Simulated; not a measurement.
**What other settings do to the phonons of Be (P4_2/mnm, 4 atoms in the cell)**

Aim: a phonon run on Be (P4_2/mnm, 4 atoms in the cell) at the usual settings, then tests of other inputs against it.

Main program and level: unnamed code; DFT PBEsol, scalar-relativistic, plane waves, norm-conserving pseudopotentials.

This is not the structure that Be takes at ambient pressure and room temperature (hexagonal, No. 194); it is a model or a phase of other conditions.

## Step 1: The structure

The structure is tetragonal, space group P4_2/mnm (No. 136). The conventional cell has a = 3.744 Å, b = 3.744 Å, c = 2.276 Å, α = 90.00°, β = 90.00°, γ = 90.00°. Nearest to Be lie 11 Be at 2.15 to 2.28 Å.

## Step 2: Linear response at the zone centre

The cell comes from relaxations at this level that are not shown. The zone centre comes first: it holds the modes that light can see, as far as symmetry allows. No field response is asked, since the mesh shows no gap.

input.yaml reads:

```yaml
crystal:
  lattice:
    - [3.74388236, 0.0, 0.0]
    - [0.0, 3.74388236, 0.0]
    - [0.0, 0.0, 2.2763089883]
  atoms:
    - { symbol: Be, position: [0.2972313811, 0.2972313811, 0.0] }
    - { symbol: Be, position: [0.7027686189, 0.7027686189, 0.0] }
    - { symbol: Be, position: [0.2027686189, 0.7972313811, 0.5] }
    - { symbol: Be, position: [0.7972313811, 0.2027686189, 0.5] }
kpoints:
  mp_grid: { grid: [12, 12, 20] }
hamiltonian:
  xc: pbesol
  pseudopotentials: { kind: nc }
scf:
  occupations: { method: methfessel_paxton, width: 0.2 }
output:
  eigenvalues: true
phonons:
  method: dfpt
```

On the command line:

```console
$ dft run input.yaml --threads 4 --pin off --max-ram 7168MiB --backend cpu --events-out ev --progress --plain --runs-dir out
```

Numbers of over 12 decimals in the logs are rounded to 6 here.

Output:

```text
zone centre: on kpoints.mp_grid the ground state, and the responses unless they are solved on pairs of k-points, stand on 814 of the mesh's 2880 k-points, reduced under 2 symmetry operations, with k and −k counted as one. Each operation leaves every solved displacement unchanged or reverses it
Engine: dft, aarch64-unknown-linux-gnu
Pseudopotentials: kind: nc
Pseudopotential: Be, nc, valence charge 4, recommended cutoff 1197.300995 eV (normal), Be.nc.paw (PseudoDojo's, or run here from an input of PseudoDojo's: the run reads no file of this project's for it)
Functional definition: PBEsol
  exchange = pbesol_x
  correlation = pbesol_c
Crystal: 4 atoms, lattice volume = 31.906 Å³
Basis set: ecut = 1197.300995 eV, 3025 PW (Γ), exchange–correlation on 96×96×60 points (8 copies of the dense FFT grid, shifted against one another)
Bands: 12, of which v1, the nominal top of the filled ones, is band 8 counted from 1 (7 counted from 0)
Symmetry: 16 space group operations
k-points: 814 of 2880 (irreducible under 2 space group operations, time reversal used)
Non-local potential: Be, projectors of the file, l = 0: 2, l = 1: 2
Initial density: superposition of atomic densities (chi_scale 0.1, normalization cell)
Initial wavefunctions: pseudopotential atomic-orbital guess
Functional: x = pbesol(κ = 0.804, μ = 0.123457), c = pbesol(β = 0.046)
SCF iter   1: F=—  HF=-1510.915971 eV  |F-HF|=—  |Δ(HF+E_count)|=         —  Δρ=3.87e-2  dr2=1.08e-1  ethr=3.10e-3  ⟨swp⟩=4.9  Hψ=59966  notcnv=0
preconditioner: auto → none  [metal: Δε(μ)=0.033 eV  Ē_g=9.468 eV  σ=0.200 eV  W_gap=0.14  n_scr=8 (ndim 8)  ℏωp=18.6 eV  f_vac=0.000  D(μ)=0.36/eV (n_scr^D=0)  sad-step TF]
SCF iter   2: F=—  HF=-1510.896341 eV  |F-HF|=—  |Δ(HF+E_count)|=   1.96e-2  S|Δr|=    0.00e0  Δρ=2.03e-2  dr2=3.94e-2  ethr=6.72e-4  ⟨swp⟩=1.0  Hψ=16280  notcnv=0
SCF iter   3: F=—  HF=-1510.884002 eV  |F-HF|=—  |Δ(HF+E_count)|=   1.23e-2  S|Δr|=    0.00e0  Δρ=1.63e-3  dr2=7.76e-5  ethr=2.46e-4  ⟨swp⟩=2.1  Hψ=12888  notcnv=0
SCF iter   4: F=—  HF=-1510.884011 eV  |F-HF|=—  |Δ(HF+E_count)|=   9.04e-6  S|Δr|=    0.00e0  Δρ=1.11e-4  dr2=7.10e-7  ethr=4.85e-7  ⟨swp⟩=1.2  Hψ=10230  notcnv=0
SCF iter   5: F=—  HF=-1510.884005 eV  |F-HF|=—  |Δ(HF+E_count)|=   5.50e-6  S|Δr|=    0.00e0  Δρ=3.99e-6  dr2=1.23e-9  ethr=4.44e-9  ⟨swp⟩=2.0  Hψ=11668  notcnv=0
SCF iter   6: F=—  HF=-1510.884005 eV  |F-HF|=—  |Δ(HF+E_count)|=   1.10e-9  S|Δr|=    0.00e0  Δρ=3.18e-7  dr2=2.07e-11  ethr=7.68e-12  ⟨swp⟩=2.6  Hψ=15753  notcnv=0
SCF iter   7: F=-1510.884005 eV  HF=-1510.884005 eV  |F-HF|=2.27e-13  |Δ(HF+E_count)|=  5.00e-12  S|Δr|=    0.00e0  Δρ=4.05e-8  dr2=4.91e-13  ethr=1.00e-12  ⟨swp⟩=5.1  Hψ=36990  notcnv=0
SCF 1 converged in 7 iterations: F = -1510.884005 eV  dr2 = 4.91e-13
DFPT response loops at Γ: preconditioner auto → Kerker (q_TF=auto, 2.432 Å⁻¹) (partly filled bands, converged f_vac=0.000); β = 1.00, the filter's whole step (`scf.mixing.beta` (0.50) is not read by the response loops under this deck's `scf.mixing.preconditioner`; to damp them name `kerker` or `kerker_dos`, under which they read `scf.mixing.beta`, and type it under 1.00, their step now; both keys bind the ground state too); Broyden in place of MSR1
SCF converged after 7 iterations
Stability not checked: this state was not tested for a lower state beside it, because cold or Methfessel-Paxton smearing, or corrected tetrahedra, fill the levels in a way that the test cannot read (fill_not_monotonic; see scf.lower_state_search)
Free energy (F): -1510.884005 eV
Harris-Foulkes:  -1510.884005 eV  (|F-HF|=2.27e-13)
Internal energy: -1510.884056 eV  (E = F + TS)
E sigma→0 (E₀):  -1510.884018 eV
Entropy (-TS):   0.000050 eV (0.013 meV/atom)
Fermi energy:    8.496730 eV
--- Per-component energies (eV) ---
  E_band       = -694.132551
  E_kinetic    = 946.672363
  E_local      = -653.501801  (includes V_loc(G=0)·N_el)
  E_nonlocal   = -1107.706882
  E_hartree    = 229.306748
  E_xc         = -260.437240
  E_vxc        = -338.209729  (∫ρ·V_xc dr)
  E_ewald      = -665.217244
  E_smearing   = 0.000050  (= −TS)
  E_closure    = -0.000000  (closes the sum)
  Σ components = -1510.884005   (vs F -1510.884005, Δ=0.00e0)
--- Band table (eV; the first three rows and the last of 814) ---
  k-point 0: bands = [... 4 lower, -2.6097, 3.5573, 4.1192, 7.5477, 7.5477, 13.3870, 13.3870, 15.9604]
  k-point 1: bands = [... 4 lower, -2.5567, 3.6256, 4.1902, 7.5878, 7.5878, 13.4236, 13.4236, 16.0153]
  k-point 2: bands = [... 4 lower, -2.3976, 3.8304, 4.4031, 7.7063, 7.7063, 13.5334, 13.5334, 14.8546]
  k-point 813: bands = [... 4 lower, 4.7721, 4.7721, 5.1153, 5.1153, 10.3684, 10.3684, 10.3899, 10.3899]
--- Phonons (Γ-DFPT): 2 representative perturbations + reference, on 814 of 2880 k-points (Σ response iterations 8) ---
  k mesh reduced under 2 symmetry operations, with k and −k counted as one. Each operation leaves every solved displacement unchanged or reverses it
  ASR residual: 6.650e-6 → 0.000e0 eV/Å²; symmetrization residual: 5.166e-8 eV/Å²
  ASR residual per site (eV/Å²): 6.65e-6 6.65e-6 6.65e-6 6.65e-6
  Γ frequencies (cm⁻¹): -184.15 0.00 0.00 0.00 477.15 481.62 481.62 596.47 602.45 602.45 615.06 696.88
  non-analytic LO–TO correction: not included (Born effective charges unavailable; polar crystals: no LO–TO splitting at Γ)
```

Run time: 76 s. Hardware: 4 threads of Arm Neoverse V1, shared host; peak memory 3 GiB; 5 min of CPU time.

In the SCF lines HF is the Harris–Foulkes energy and dr2 the Hartree energy of the density residual, in eV; the loop may stop once dr2 is under the threshold and the program's other checks hold. Hψ counts applications of the Hamiltonian.

This step gave:

```
volume per atom                                         : 7.977 Å³
gap on the k-mesh                                       : 0 eV
sum-rule residual before enforcement                    : 6.65e-6 eV/Å²
point group                                             : 4/mmm
highest optical mode at the zone centre (no LO-TO term) : 696.9 cm⁻¹
lowest optical zone-centre mode                         : -184.2 cm⁻¹
```

Patterns of degenerate modes are one choice out of their space. Modes at Γ (negative means imaginary):

| mode | frequency (cm⁻¹) | symmetry |
| --- | --- | --- |
| 1 | -184.2 | B1g |
| 2 | 0.0 | acoustic |
| 3 | 0.0 | acoustic |
| 4 | 0.0 | acoustic |
| 5 | 477.1 | A1g |
| 6 | 481.6 | Eg |
| 7 | 481.6 | Eg |
| 8 | 596.5 | A2g |
| 9 | 602.5 | Eu |
| 10 | 602.5 | Eu |
| 11 | 615.1 | B1u |
| 12 | 696.9 | B2g |

Displacements in mode 1 (-184.2 cm⁻¹), the largest set to 1:
```
Be1 -1.00  1.00  0.00
Be2  1.00 -1.00  0.00
Be3  1.00  1.00  0.00
Be4 -1.00 -1.00  0.00
```

Displacements in mode 8 (596.5 cm⁻¹), the largest set to 1:
```
Be1 -1.00  1.00  0.00
Be2  1.00 -1.00  0.00
Be3 -1.00 -1.00  0.00
Be4  1.00  1.00  0.00
```

Before it was imposed, the acoustic sum rule was missed by 6.7e-6 eV/Å². Small misses are needed for a sound result but don't prove that mesh and cutoff are converged. The lowest optical mode is imaginary, 184.2i cm⁻¹, so the energy falls along it.

## Step 3: Response at finite wavevector

Stability and thermal properties need the whole zone. Linear response on a 2×2×2 q mesh gives force constants as far as a supercell of that size would.

input.yaml: that of step 2 with these lines changed.

```diff
@@ -21 +21,9 @@
   method: dfpt
+  qmesh: [2, 2, 2]
+  temperatures: { t_max: 1000, t_step: 50 }
+  qpath:
+    path:
+      - [[0.0, 0.0, 0.0], [0.0, 0.5, 0.0], [0.5, 0.5, 0.0], [0.0, 0.0, 0.0], [0.0, 0.0, 0.5], [0.0, 0.5, 0.5], [0.5, 0.5, 0.5], [0.0, 0.0, 0.5]]
+      - [[0.0, 0.5, 0.0], [0.0, 0.5, 0.5]]
+      - [[0.5, 0.5, 0.0], [0.5, 0.5, 0.5]]
+    npoints: 10
```

Output:

```text
Warning: phonons: the dynamical matrix that this run interpolates holds no multipole term above the dipole-dipole one, and a site of this crystal is no centre of inversion, so its interpolated transverse optical and acoustic branches and sound speeds can stay off near Gamma, and the density of states and the thermodynamics with them. What a run solves at a wave vector of phonons.qpoints, Gamma apart, where the deck admits one, is free of this, and under fd what a larger phonons.supercell samples
[...]
Crystal: 4 atoms, lattice volume = 31.906 Å³
Basis set: ecut = 1197.300995 eV, 3025 PW (Γ), exchange–correlation on 96×96×60 points (8 copies of the dense FFT grid, shifted against one another)
Bands: 12, of which v1, the nominal top of the filled ones, is band 8 counted from 1 (7 counted from 0)
Symmetry: 16 space group operations
k-points: 308 of 2880
[...]
SCF iter   1: F=—  HF=-1510.915971 eV  |F-HF|=—  |Δ(HF+E_count)|=         —  Δρ=3.87e-2  dr2=1.08e-1  ethr=3.10e-3  ⟨swp⟩=4.8  Hψ=22597  notcnv=0
[...]
SCF iter   7: F=-1510.884005 eV  HF=-1510.884005 eV  |F-HF|=4.55e-13  |Δ(HF+E_count)|=  6.82e-12  S|Δr|=    0.00e0  Δρ=4.04e-8  dr2=4.86e-13  ethr=1.00e-12  ⟨swp⟩=5.1  Hψ=13924  notcnv=0
SCF 1 converged in 7 iterations: F = -1510.884005 eV  dr2 = 4.86e-13
[...]
iter 1 solved again at ethr=4.39e-10 eV; its pass at ethr=3.10e-3 eV (dr2=7.03e-8 eV) is discarded
[...]
SCF iter   2: F=-1510.884005 eV  HF=-1510.884005 eV  |F-HF|=4.55e-13  |Δ(HF+E_count)|=   8.25e-8  S|Δr|=    0.00e0  Δρ=2.18e-8  dr2=9.75e-14  ethr=1.00e-12  ⟨swp⟩=4.1  Hψ=12482  notcnv=0
SCF 2 converged in 2 iterations: F = -1510.884005 eV  dr2 = 9.75e-14
phonons: the bands overlap, so this run is a metal and interpolates without the dipole-dipole term. If the crystal is really an insulator or semiconductor, its LO-TO splitting is missing
NSCF: frozen V_eff on 308 k-points
WARN: eigensolver did not converge in 2 slots of this pass, the one above among them; of largest residual over every band (k=280): 1 band(s) unlocked (lowest unlocked band 11, counted from 0; max residual 9.64e-6 eV among the unlocked bands, 9.64e-6 eV over every band); of lowest unlocked band (k=53): band 11
[...]
DFPT response loops at q = (0, 0, 0) (fractional): preconditioner auto → Kerker (q_TF=auto, 2.432 Å⁻¹) (partly filled bands, converged f_vac=0.000); β = 1.00, the filter's whole step (`scf.mixing.beta` (0.50) is not read by the response loops under this deck's `scf.mixing.preconditioner`; to damp them name `kerker` or `kerker_dos`, under which they read `scf.mixing.beta`, and type it under 1.00, their step now; both keys bind the ground state too); Broyden in place of MSR1
[...]
SCF converged after 7 iterations
[...]
Free energy (F): -1510.884005 eV
[...]
Internal energy: -1510.884056 eV  (E = F + TS)
E sigma→0 (E₀):  -1510.884018 eV
Entropy (-TS):   0.000050 eV (0.013 meV/atom)
Fermi energy:    8.496730 eV
[...]
--- Band table (eV; the first three rows and the last of 308) ---
  k-point 0: bands = [... 4 lower, -2.6097, 3.5573, 4.1192, 7.5477, 7.5477, 13.3870, 13.3870, 15.9604]
  k-point 1: bands = [... 4 lower, -2.5567, 3.6256, 4.1902, 7.5878, 7.5878, 13.4236, 13.4236, 16.0153]
  k-point 2: bands = [... 4 lower, -2.3976, 3.8304, 4.4031, 7.7063, 7.7063, 13.5334, 13.5334, 14.8546]
  k-point 307: bands = [... 4 lower, 4.7721, 4.7721, 5.1153, 5.1153, 10.3684, 10.3684, 10.3899, 10.3899]
--- Phonons (Γ-DFPT): 2 representative perturbations + reference (Σ response iterations 6) ---
  ASR residual: 7.688e-6 → 0.000e0 eV/Å²; symmetrization residual: 3.074e-8 eV/Å²
  ASR residual per site (eV/Å²): 7.69e-6 7.69e-6 7.69e-6 7.69e-6
[...]
--- Phonons (arbitrary-q DFPT): 6 irreducible q on the 2×2×2 mesh ---
  q = [0.0000, 0.0000, 0.0000] (star 1, of the zone-centre solve; hermiticity 8.43e-9, symmetrization 7.55e-15): -184.15 -0.00 -0.00 0.00 477.15 481.62 481.62 596.47 602.45 602.45 615.06 696.88
  q = [0.0000, 0.0000, -0.5000] (star 1, 2 solved perturbations in 1287 linear systems a pass and spin channel, the states on 814 of 2880 k-point pairs; hermiticity 2.01e-8, symmetrization 4.43e-14, the responses' own estimated error 5.6e-5 eV/Å²): 338.02 338.02 438.74 438.74 449.83 449.83 466.74 466.74 593.07 593.07 665.31 665.31
  q = [0.0000, -0.5000, 0.0000] (star 2, 3 solved perturbations on 814 of 2880 k-point pairs; hermiticity 3.88e-8, symmetrization 5.84e-14, the responses' own estimated error 3.3e-5 eV/Å²): 223.69 223.69 357.72 357.72 450.77 450.77 527.36 527.36 547.93 547.93 657.85 657.85
[...]
sum rule: each row above includes the acoustic sum rule's correction from the zone centre's row sums; it moved no ω² by more than (0.66 cm⁻¹)²
  mesh force constants: q→R imaginary residual 5.13e-18; ASR residual 7.688e-6 → 0.000e0 eV/Å²; symmetrization residual 8.882e-15 eV/Å²
  interpolated dispersion: 93 rows × 12 modes
  density of states and harmonic sums: on the 18×18×28 q-mesh, interpolated from the force constants of a 2×2×2 supercell (no non-analytic term)
  largest difference from the sums on the solved wave vectors: F 5.78e-2 eV, S 9.47e-5 and C_V 3.70e-5 eV/K
  zero-point energy: 0.362816 eV/cell   skipped modes (ω ≤ 0): 75, of them read as no rigid motion or as one in doubt: 72 (7.088e-2 modes/cell left out, lowest -184.15 cm⁻¹)   left out of the sums: 5.93e-3 of the cell's modes: C_V's classical limit lies that fraction below 3 k_B per atom; for a crystal, a wire or a layer, F and S can be off by more, and a phonons.interpolated_qmesh denser along its periods is the remedy for the sampling
```

It took 4 min on 4 threads; peak memory 3 GiB; 16 min of CPU time.

This step gave:

- sum-rule residual before enforcement: 7.69e-6 eV/Å²
- lowest mode on the q mesh (acoustic modes at Γ apart): -184.2 cm⁻¹
- highest frequency at a solved wavevector (no LO-TO term at Γ): 704.4 cm⁻¹

Frequencies (cm⁻¹) solved at each irreducible wavevector; negative means imaginary. Frequencies by wavevector, by row:

| q in reciprocal lattice units | star | mode 1 | mode 2 | mode 3 | mode 4 | mode 10 | mode 11 | mode 12 |
| --- | --- | --- | --- | --- | --- | --- | --- | --- |
| 0 0 0 | 1 | -184.2 | 0 | 0 | 0 | 602.5 | 615.1 | 696.9 |
| 0 0 -0.5 | 1 | 338 | 338 | 438.7 | 438.7 | 593.1 | 665.3 | 665.3 |
| 0 -0.5 0 | 2 | 223.7 | 223.7 | 357.7 | 357.7 | 547.9 | 657.9 | 657.9 |
| 0 -0.5 -0.5 | 2 | 401.1 | 401.1 | 414.5 | 414.5 | 639.7 | 660.8 | 660.8 |
| -0.5 -0.5 0 | 1 | 366.5 | 366.5 | 424.3 | 424.3 | 518.4 | 647.6 | 647.6 |
| -0.5 -0.5 -0.5 | 1 | 363.5 | 363.5 | 490.9 | 490.9 | 642.8 | 704.4 | 704.4 |

Symmetry leaves 6 wavevectors to solve. The lowest mode among them, the acoustic zeros apart, lies at Γ and is imaginary, 184.2i cm⁻¹, so the energy falls along it.

## Step 4: Test: a key typed from memory

The change under test: a key typed from memory. Against the base run the input also has no q mesh and a cap on SCF iterations.

input.yaml, the sections that differ from step 3:

```yaml
scf:
  occupations: { method: methfessel_paxton, width: 0.2 }
  max_iter: 50
phonons:
  method: dfpt
  dielectrics: [2, 2, 2]
# crystal, kpoints, hamiltonian, output: as in step 3
```

Output:

```text
Error: YAML parse error: error: line 23 column 3: unknown field `dielectrics`, expected one of method, supercell, amplitude, qpath, qmesh, interpolated_qmesh, qpoints, eigenvectors, temperatures, dr2_threshold, exx_dynamical_matrix_threshold, symmetry_images, mixed_precision, dielectric, raman, dynamical_quadrupoles, non_analytic_term, field_mesh, carrier_screening, isolated, response_accuracy, lo_to_directions, rigi [...]
  --> <input>:23:3
   |
21 | phonons:
22 |   method: dfpt
23 |   dielectrics: [2, 2, 2]
   |   ^ unknown field `dielectrics`, expected one of method, supercell, amplitude, qpath, qmesh, interpolated_qmesh, qpoints, eigenvectors, temperatures, dr2_threshold, exx_dynamical_matrix_threshold, symmetry_images, mixed_precision, dielectric, raman, dynamical_quadrupoles, non_analytic_term, field_mesh, carrier_screening, isolated, response_accuracy, lo_to_directions, rigid_motions, displaced_sites, displacement_patterns, masses, electron_phonon_deformation_potentials, third_order, lattice_thermal_conductivity, electrical_resistivity, superconductivity, electron_phonon_force_constants, electron_occupations, carrier_mobility, self_consistent, thermal_expansion, commensurate_couplings
```

Wall time 0.02 s (4 threads); peak memory 0.023 GiB.

The program refused the input before any cycle.

The program's message: “Error: YAML parse error: error: line 23 column 3: unknown field `dielectrics`, expected one of method, supercell, amplitude, qpath, qmesh, interpolated_qmesh, qpoints, eigenvectors, temperatures, dr2_ …”

A key was misspelt on purpose.

## Step 5: Test: symmetry off

The change under test: symmetry off. The result should not change, only the cost. Against the base run the input also has no q mesh.

input.yaml: that of step 4 with these lines changed.

```diff
@@ -10,2 +10,3 @@
     - { symbol: Be, position: [0.7972313811, 0.2027686189, 0.5] }
+  symmetry: { detect: false }
 kpoints:
@@ -17,3 +18,2 @@
   occupations: { method: methfessel_paxton, width: 0.2 }
-  max_iter: 50
 output:
@@ -22,2 +22 @@
   method: dfpt
-  dielectrics: [2, 2, 2]
```

Output:

```text
[...]
Crystal: 4 atoms, lattice volume = 31.906 Å³
Basis set: ecut = 1197.300995 eV, 3025 PW (Γ), exchange–correlation on 90×90×54 points (8 copies of the dense FFT grid, shifted against one another)
Bands: 12, of which v1, the nominal top of the filled ones, is band 8 counted from 1 (7 counted from 0)
Symmetry: 1 space group operations
k-points: 1444 of 2880 (time reversal used)
[...]
SCF iter   1: F=—  HF=-1510.915973 eV  |F-HF|=—  |Δ(HF+E_count)|=         —  Δρ=3.87e-2  dr2=1.08e-1  ethr=3.10e-3  ⟨swp⟩=4.9  Hψ=106642  notcnv=0
[...]
SCF iter   7: F=-1510.884005 eV  HF=-1510.884005 eV  |F-HF|=5.91e-12  |Δ(HF+E_count)|=  2.78e-10  S|Δr|=    0.00e0  Δρ=1.86e-7  dr2=9.80e-12  ethr=1.00e-12  ⟨swp⟩=4.4  Hψ=75873  notcnv=0
SCF 1 converged in 7 iterations: F = -1510.884005 eV  dr2 = 9.80e-12
[...]
SCF converged after 7 iterations
[...]
Free energy (F): -1510.884005 eV
[...]
Internal energy: -1510.884056 eV  (E = F + TS)
E sigma→0 (E₀):  -1510.884018 eV
Entropy (-TS):   0.000050 eV (0.013 meV/atom)
Fermi energy:    8.496730 eV
[...]
--- Band table (eV; the first three rows and the last of 1444) ---
  k-point 0: bands = [... 4 lower, -2.6097, 3.5573, 4.1192, 7.5477, 7.5477, 13.3870, 13.3870, 15.9604]
  k-point 1: bands = [... 4 lower, -2.5567, 3.6256, 4.1902, 7.5878, 7.5878, 13.4236, 13.4236, 16.0153]
  k-point 2: bands = [... 4 lower, -2.3976, 3.8304, 4.4031, 7.7063, 7.7063, 13.5334, 13.5334, 14.8546]
  k-point 1443: bands = [... 4 lower, 4.7721, 4.7721, 5.1153, 5.1153, 10.3684, 10.3684, 10.3899, 10.3899]
[...]
k mesh reduced under 1 symmetry operation, with k and −k counted as one. Each operation leaves every solved perturbation unchanged. A smaller set is not used because the run's symmetry group and k mesh have no further operation
  ASR residual: 2.966e-5 → 0.000e0 eV/Å²; symmetrization residual: 2.129e-6 eV/Å²
  ASR residual per site (eV/Å²): 2.32e-5 2.40e-5 2.92e-5 2.97e-5
[...]
```

Wall time 9.5 min (4 threads); peak memory 4.9 GiB.

Numbers from this step:

| Item | Value |
| --- | --- |
| sum-rule residual before enforcement | 2.97e-5 eV/Å² |

Patterns of degenerate modes are one choice out of their space. Modes at Γ (negative means imaginary):

(Unchanged from step 2.)

With symmetry off the modes at Γ move by less than 0.1 cm⁻¹.

[end of part 1 of 2]

[Logs are printed without paths, hosts, clocks, repeated set-up lines and the standing remarks that a program may print on its own settings, such as how far it seeks lower states.]

[Hosts, paths, dates, database ids (printed as entryN), source tags and the programs' standing remarks are cut or masked in the printed files.]
